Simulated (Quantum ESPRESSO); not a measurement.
# SrO (Fm-3m): thermal conductivity from displaced supercells, part 3 of 5

How well does the lattice of SrO conduct heat, and how do the transport settings change the answer?

Measurements to reproduce:
- thermal conductivity 12 W/m/K near room temperature (given in “Combining the AFLOW GIBBS and Elastic Libraries to efficiently and robustly screen thermo-mechanical properties of solids”, 2017, arXiv:1611.05714)
- thermal conductivity 12 W/m/K near room temperature (given in “Predicting the lattice thermal conductivity of solids by solving the Boltzmann transport equation: AFLOW - AAPL an automated, accurate and efficient framework”, 2017, arXiv:1611.05481)

Quantum ESPRESSO 7.5; DFT LDA, scalar-relativistic, plane waves, GBRV ultrasoft pseudopotentials.

So far. Step 2 (Probe on a coarse mesh): The start is under -3.8 GPa at this level and looks like an insulator or semiconductor on this mesh. Step 3 (Relaxation): After the last step pw.x solved the final cell once more on a basis chosen for it, which moves the energy without moving the atoms. The relaxed cell has a = 5.066 Å (conventional setting).

The database entry behind the starting cell differs from later determinations by our own check (about 0.5 % short), so it need not match the best structure at ambient conditions.

## (4) Ground state at this cell

A tight ground state at this cell gives the energy of this member; its pressure is the stress at this cutoff, which can carry an offset from the finite basis.

The input, scf.in:

```
&CONTROL
  calculation = 'scf'
  prefix      = 'x'
  outdir      = './tmp'
  pseudo_dir  = './pseudo'
  tprnfor     = .true.
  tstress     = .true.
/
&SYSTEM
  ibrav       = 0
  nat         = 2
  ntyp        = 2
  ecutwfc     = 45.0
  ecutrho     = 270.0
  occupations = 'fixed'
  nbnd        = 10
/
&ELECTRONS
  conv_thr         = 1.0d-12
  mixing_beta      = 0.7
  electron_maxstep = 100
/
ATOMIC_SPECIES
 Sr     87.6200  Sr.upf
 O      15.9990  O.upf
CELL_PARAMETERS angstrom
     0.000000000    2.533000000    2.533000000
     2.533000000    0.000000000    2.533000000
     2.533000000    2.533000000    0.000000000
ATOMIC_POSITIONS crystal
 Sr     0.500000000   0.500000000   0.500000000
 O      0.000000000   0.000000000   0.000000000
K_POINTS automatic
 8 8 8 0 0 0
```

The run is started by

```bash
$ OMP_NUM_THREADS=1 mpirun -n 8 pw.x -nk 8 -in scf.in > scf.out
```

What it wrote:

```text
[banner, memory and clock lines left out]
Program PWSCF v.7.5

     Message from routine setup:
     using ibrav=0 with symmetry is DISCOURAGED, use correct ibrav instead

     G-vector sticks info

     bravais-lattice index     =            0
     lattice parameter (alat)  =       6.7694  a.u.
     unit-cell volume          =     219.3472 (a.u.)^3
     number of atoms/cell      =            2
     number of atomic types    =            2
     number of electrons       =        16.00
     number of Kohn-Sham states=           10
     kinetic-energy cutoff     =      45.0000  Ry
     charge density cutoff     =     270.0000  Ry
     scf convergence threshold =      1.0E-12
     mixing beta               =       0.7000
     number of iterations used =            8  plain     mixing
     Exchange-correlation= SLA  PZ   NOGX NOGC
                           (   1   1   0   0   0   0   0)

     celldm(1)=   6.769383  celldm(2)=   0.000000  celldm(3)=   0.000000
     celldm(4)=   0.000000  celldm(5)=   0.000000  celldm(6)=   0.000000

     crystal axes: (cart. coord. in units of alat)
               a(1) = (   0.000000   0.707107   0.707107 )
               a(2) = (   0.707107   0.000000   0.707107 )
               a(3) = (   0.707107   0.707107   0.000000 )

     reciprocal axes: (cart. coord. in units 2 pi/alat)
               b(1) = ( -0.707107  0.707107  0.707107 )
               b(2) = (  0.707107 -0.707107  0.707107 )
               b(3) = (  0.707107  0.707107 -0.707107 )

     PseudoPot. # 1 for Sr read from file:
     ./pseudo/Sr.upf
     Pseudo is Ultrasoft + core correction, Zval = 10.0
     Using radial grid of  883 points,  6 beta functions with:
                l(1) =   0
                l(2) =   0
                l(3) =   1
                l(4) =   1
                l(5) =   2
                l(6) =   2
     Q(r) pseudized with  6 coefficients,  rinner =    1.400   1.400   1.400
                                                       1.400   1.400

     PseudoPot. # 2 for O  read from file:
     ./pseudo/O.upf
     Pseudo is Ultrasoft + core correction, Zval =  6.0
     Using radial grid of  737 points,  5 beta functions with:
                l(1) =   0
                l(2) =   0
                l(3) =   1
                l(4) =   1
                l(5) =   2
     Q(r) pseudized with  8 coefficients,  rinner =    0.900   0.900   0.900
                                                       0.900   0.900

     atomic species   valence    mass     pseudopotential
     Sr               10.00    87.62000     Sr( 1.00)
     O                 6.00    15.99900     O ( 1.00)

     48 Sym. Ops., with inversion, found

   Cartesian axes

     site n.     atom                  positions (alat units)
         1        Sr     tau(   1) = (   0.7071068   0.7071068   0.7071068  )
         2        O      tau(   2) = (   0.0000000   0.0000000   0.0000000  )

     number of k points=    29
                       cart. coord. in units 2pi/alat
        k(    1) = (   0.0000000   0.0000000   0.0000000), wk =   0.0039062
        k(    2) = (   0.0883883   0.0883883  -0.0883883), wk =   0.0312500
        k(    3) = (   0.1767767   0.1767767  -0.1767767), wk =   0.0312500
        k(    4) = (   0.2651650   0.2651650  -0.2651650), wk =   0.0312500
        k(    5) = (  -0.3535534  -0.3535534   0.3535534), wk =   0.0156250
        k(    6) = (   0.1767767   0.0000000   0.0000000), wk =   0.0234375
        k(    7) = (   0.2651650   0.0883883  -0.0883883), wk =   0.0937500
        k(    8) = (   0.3535534   0.1767767  -0.1767767), wk =   0.0937500
        k(    9) = (  -0.2651650  -0.4419417   0.4419417), wk =   0.0937500
        k(   10) = (  -0.1767767  -0.3535534   0.3535534), wk =   0.0937500
        k(   11) = (  -0.0883883  -0.2651650   0.2651650), wk =   0.0937500
        k(   12) = (   0.0000000  -0.1767767   0.1767767), wk =   0.0468750
        k(   13) = (   0.3535534   0.0000000   0.0000000), wk =   0.0234375
        k(   14) = (   0.4419417   0.0883883  -0.0883883), wk =   0.0937500
        k(   15) = (  -0.1767767  -0.5303301   0.5303301), wk =   0.0937500
        k(   16) = (  -0.0883883  -0.4419417   0.4419417), wk =   0.0937500
[...]
k(   22) = (   0.3535534   0.1767767   0.0000000), wk =   0.0937500
        k(   23) = (  -0.2651650  -0.4419417   0.6187184), wk =   0.1875000
        k(   24) = (  -0.1767767  -0.3535534   0.5303301), wk =   0.0937500
        k(   25) = (  -0.1767767  -0.5303301   0.7071068), wk =   0.0937500
        k(   26) = (  -0.0883883  -0.4419417   0.6187184), wk =   0.1875000
        k(   27) = (   0.0000000  -0.3535534   0.5303301), wk =   0.0937500
        k(   28) = (  -0.7071068   0.1767767  -0.0000000), wk =   0.0468750
        k(   29) = (  -0.7071068   0.3535534   0.0000000), wk =   0.0234375

     Dense  grid:    16361 G-vectors     FFT dimensions: (  36,  36,  36)

     Smooth grid:     8873 G-vectors     FFT dimensions: (  30,  30,  30)

     Check: negative core charge=   -0.000002

     Initial potential from superposition of free atoms

     starting charge      15.9730, renormalised to      16.0000

     negative rho (up, down):  6.311E-02 0.000E+00
     Starting wfcs are   17 randomized atomic wfcs

     per-process dynamical memory:    19.5 Mb

     Self-consistent Calculation

     iteration #  1     ecut=    45.00 Ry     beta= 0.70
     Davidson diagonalization with overlap
     ethr =  1.00E-02,  avg # of iterations =  2.0

     negative rho (up, down):  6.382E-02 0.000E+00

     total energy              =    -102.38753061 Ry
     estimated scf accuracy    <       0.73830777 Ry

     iteration #  2     ecut=    45.00 Ry     beta= 0.70
     Davidson diagonalization with overlap
     ethr =  4.61E-03,  avg # of iterations =  3.9

     negative rho (up, down):  6.449E-02 0.000E+00

     total energy              =    -102.28804775 Ry
     estimated scf accuracy    <       2.56499006 Ry

     iteration #  3     ecut=    45.00 Ry     beta= 0.70
     Davidson diagonalization with overlap
     ethr =  4.61E-03,  avg # of iterations =  3.1

     negative rho (up, down):  6.825E-02 0.000E+00

     total energy              =    -102.77496400 Ry
     estimated scf accuracy    <       0.01771787 Ry

     iteration #  4     ecut=    45.00 Ry     beta= 0.70
     Davidson diagonalization with overlap
     ethr =  1.11E-04,  avg # of iterations =  3.3

     negative rho (up, down):  6.561E-02 0.000E+00

     total energy              =    -102.76351785 Ry
     estimated scf accuracy    <       0.06574238 Ry

     iteration #  5     ecut=    45.00 Ry     beta= 0.70
[...]
total energy              =    -102.77510119 Ry
[...]
iteration # 20     ecut=    45.00 Ry     beta= 0.70
     Davidson diagonalization with overlap
     ethr =  9.33E-13,  avg # of iterations =  1.0

[...]
total energy              =    -102.77510119 Ry
     estimated scf accuracy    <          2.2E-10 Ry

     iteration # 21     ecut=    45.00 Ry     beta= 0.70
     Davidson diagonalization with overlap
     ethr =  9.33E-13,  avg # of iterations =  1.0

[...]
total energy              =    -102.77510119 Ry
     estimated scf accuracy    <          1.5E-10 Ry

     iteration # 22     ecut=    45.00 Ry     beta= 0.70
     Davidson diagonalization with overlap
     ethr =  9.29E-13,  avg # of iterations =  2.0

     negative rho (up, down):  6.582E-02 0.000E+00

     total energy              =    -102.77510119 Ry
     estimated scf accuracy    <          9.8E-11 Ry

     iteration # 23     ecut=    45.00 Ry     beta= 0.70
     Davidson diagonalization with overlap
     ethr =  6.13E-13,  avg # of iterations =  3.9

     negative rho (up, down):  6.582E-02 0.000E+00

     total energy              =    -102.77510119 Ry
     estimated scf accuracy    <          1.7E-09 Ry

     iteration # 24     ecut=    45.00 Ry     beta= 0.70
     Davidson diagonalization with overlap
     ethr =  6.13E-13,  avg # of iterations =  3.4

     negative rho (up, down):  6.582E-02 0.000E+00

     total energy              =    -102.77510119 Ry
     estimated scf accuracy    <          5.0E-10 Ry

     iteration # 25     ecut=    45.00 Ry     beta= 0.70
     Davidson diagonalization with overlap
     ethr =  6.13E-13,  avg # of iterations =  1.1

     negative rho (up, down):  6.582E-02 0.000E+00

     total energy              =    -102.77510119 Ry
     estimated scf accuracy    <          3.3E-10 Ry

     iteration # 26     ecut=    45.00 Ry     beta= 0.70
     Davidson diagonalization with overlap
     ethr =  6.13E-13,  avg # of iterations =  2.0

     negative rho (up, down):  6.582E-02 0.000E+00

     total energy              =    -102.77510119 Ry
     estimated scf accuracy    <          9.7E-11 Ry

     iteration # 27     ecut=    45.00 Ry     beta= 0.70
     Davidson diagonalization with overlap
     ethr =  6.04E-13,  avg # of iterations =  2.1

     negative rho (up, down):  6.582E-02 0.000E+00

     End of self-consistent calculation

          k = 0.0000 0.0000 0.0000 (  1139 PWs)   bands (ev):

   -23.7992  -6.6243  -5.4040  -5.4040  -5.4040   8.1396   8.1396   8.1396
    12.2882  14.4089

          k = 0.0884 0.0884-0.0884 (  1128 PWs)   bands (ev):

   -23.7741  -7.0335  -5.4180  -5.4180  -5.0535   7.6606   7.9271   7.9271
    13.0122  14.2306

          k = 0.1768 0.1768-0.1768 (  1116 PWs)   bands (ev):

   -23.7128  -7.6772  -5.4512  -5.4512  -4.5521   6.7856   7.4705   7.4705
    14.1765  14.5717

          k = 0.2652 0.2652-0.2652 (  1125 PWs)   bands (ev):

   -23.6504  -8.1603  -5.4837  -5.4837  -4.2118   6.0923   7.0729   7.0729
    14.5460  16.0787

          k =-0.3536-0.3536 0.3536 (  1104 PWs)   bands (ev):

   -23.6242  -8.3370  -5.4970  -5.4970  -4.0942   5.8352   6.9213   6.9213
    14.8291  16.7149

          k = 0.1768 0.0000 0.0000 (  1126 PWs)   bands (ev):

   -23.7659  -7.0717  -5.4705  -5.4705  -4.9664   7.3229   8.0724   8.0724
    13.0729  13.6583

          k = 0.2652 0.0884-0.0884 (  1120 PWs)   bands (ev):

   -23.7171  -7.4953  -5.5309  -5.5058  -4.6851   6.8025   7.7382   7.8447
    13.3608  14.1162

          k = 0.3536 0.1768-0.1768 (  1119 PWs)   bands (ev):

   -23.6552  -7.9449  -5.5638  -5.5574  -4.4349   6.4083   7.2342   7.4302
    13.7580  15.4024

          k =-0.2652-0.4419 0.4419 (  1119 PWs)   bands (ev):

   -23.6169  -8.1938  -5.6327  -5.5508  -4.2837   6.1460   7.0591   7.0893
    14.5629  15.7738

          k =-0.1768-0.3536 0.3536 (  1123 PWs)   bands (ev):

   -23.6255  -8.1551  -5.6792  -5.4993  -4.2667   6.1320   6.9804   7.2675
    14.6271  15.7184

          k =-0.0884-0.2652 0.2652 (  1111 PWs)   bands (ev):

   -23.6756  -7.8498  -5.6525  -5.4388  -4.4162   6.4601   7.1482   7.6715
    14.0579  15.0341

          k = 0.0000-0.1768 0.1768 (  1121 PWs)   bands (ev):

   -23.7371  -7.3992  -5.5444  -5.4048  -4.7296   7.0604   7.5275   7.9805
    13.8121  13.9261

          k = 0.3536 0.0000 0.0000 (  1118 PWs)   bands (ev):

   -23.6859  -7.4571  -5.6288  -5.6288  -4.8470   6.7352   8.0128   8.0128
    12.4370  14.3257

          k = 0.4419 0.0884-0.0884 (  1116 PWs)   bands (ev):

   -23.6371  -7.6042  -5.7365  -5.6884  -4.9365   6.8514   7.7370   7.8509
    12.3544  15.3021

          k =-0.1768-0.5303 0.5303 (  1116 PWs)   bands (ev):

   -23.5992  -7.7882  -5.9457  -5.6770  -4.7835   6.8973   7.3977   7.5005
[...]
k =-0.0884-0.4419 0.4419 (  1119 PWs)   bands (ev):

   -23.5948  -7.9038  -6.0565  -5.6006  -4.5516   6.5468   7.1806   7.5790
[...]
k = 0.0000-0.3536 0.3536 (  1117 PWs)   bands (ev):

[...]
k = 0.5303-0.0000 0.0000 (  1102 PWs)   bands (ev):

[...]
k =-0.0884-0.6187 0.6187 (  1117 PWs)   bands (ev):

[...]
k = 0.0000-0.5303 0.5303 (  1135 PWs)   bands (ev):

[...]
k =-0.7071 0.0000 0.0000 (  1106 PWs)   bands (ev):

[...]
k = 0.3536 0.1768 0.0000 (  1115 PWs)   bands (ev):

   -23.6682  -7.7081  -5.7194  -5.5232  -4.6041   6.6001   7.3991   7.8811
    13.1568  14.9037

          k =-0.2652-0.4419 0.6187 (  1118 PWs)   bands (ev):

   -23.6187  -7.9039  -5.8475  -5.6134  -4.5294   6.5332   7.1570   7.6340
    13.7034  15.5009

          k =-0.1768-0.3536 0.5303 (  1118 PWs)   bands (ev):

   -23.5980  -7.9819  -5.8747  -5.6804  -4.4982   6.4880   7.2488   7.3521
    14.5931  14.9461

          k =-0.1768-0.5303 0.7071 (  1105 PWs)   bands (ev):

   -23.6004  -7.5417  -5.9043  -5.8899  -5.0076   7.1494   7.5179   7.8959
    12.4109  15.9078

          k =-0.0884-0.4419 0.6187 (  1119 PWs)   bands (ev):

   -23.5796  -7.5565  -6.1855  -5.9203  -4.8164   6.9814   7.6131   7.6871
    13.2903  15.4544

          k = 0.0000-0.3536 0.5303 (  1120 PWs)   bands (ev):

   -23.5872  -7.7263  -6.1367  -5.7923  -4.6414   6.7180   7.3437   7.7440
    14.3374  14.6178

          k =-0.7071 0.1768-0.0000 (  1122 PWs)   bands (ev):

   -23.5726  -7.1122  -6.4655  -5.9592  -5.2007   7.4930   7.7899   7.9266
    12.1431  16.6801

          k =-0.7071 0.3536 0.0000 (  1124 PWs)   bands (ev):

   -23.5715  -7.3897  -6.2192  -6.2192  -4.7643   6.9403   7.7731   7.7731
    14.1891  14.1891

     highest occupied, lowest unoccupied level (ev):     8.1396   11.2687

!    total energy              =    -102.77510119 Ry
     estimated scf accuracy    <          2.4E-13 Ry

     The total energy is the sum of the following terms:
     one-electron contribution =     -14.54779363 Ry
     hartree contribution      =      16.16648418 Ry
     xc contribution           =     -25.60120737 Ry
     ewald contribution        =     -78.79258437 Ry

     convergence has been achieved in  27 iterations

     negative rho (up, down):  6.582E-02 0.000E+00

     Forces acting on atoms (cartesian axes, Ry/au):

     atom    1 type  1   force =     0.00000000   -0.00000000   -0.00000000
     atom    2 type  2   force =    -0.00000000    0.00000000    0.00000000

     Total force =     0.000000     Total SCF correction =     0.000000

     Computing stress (Cartesian axis) and pressure

     negative rho (up, down):  6.582E-02 0.000E+00
          total   stress  (Ry/bohr**3)                   (kbar)     P=       -0.07
  -0.00000045   0.00000000   0.00000000           -0.07        0.00        0.00
   0.00000000  -0.00000045  -0.00000000            0.00       -0.07       -0.00
  -0.00000000  -0.00000000  -0.00000045           -0.00       -0.00       -0.07

     XML data file, charge density, pseudopotentials, collected wavefunctions
```

The job ended after 3.9 s (8 MPI ranks of Arm Neoverse V2, shared host; 27 s of CPU time).

Numbers from this step:

| Property | Result |
| --- | --- |
| pressure | -0.007000 GPa |

On a basis chosen for the relaxed cell the pressure is -0.0070 GPa, small enough for phonons.

(Part 3 of 5 ends here.)

[Logs are printed without paths, hosts, clocks, repeated set-up lines and the standing remarks that a program may print on its own settings, such as how far it seeks lower states.]

[Hosts, paths, dates, database ids (printed as entryN), source tags and the programs' standing remarks are cut or masked in the printed files.]

[A step with changed settings may run another functional than the one named; its input shows which.]

[Of the runs on displaced cells, only some may be shown.]
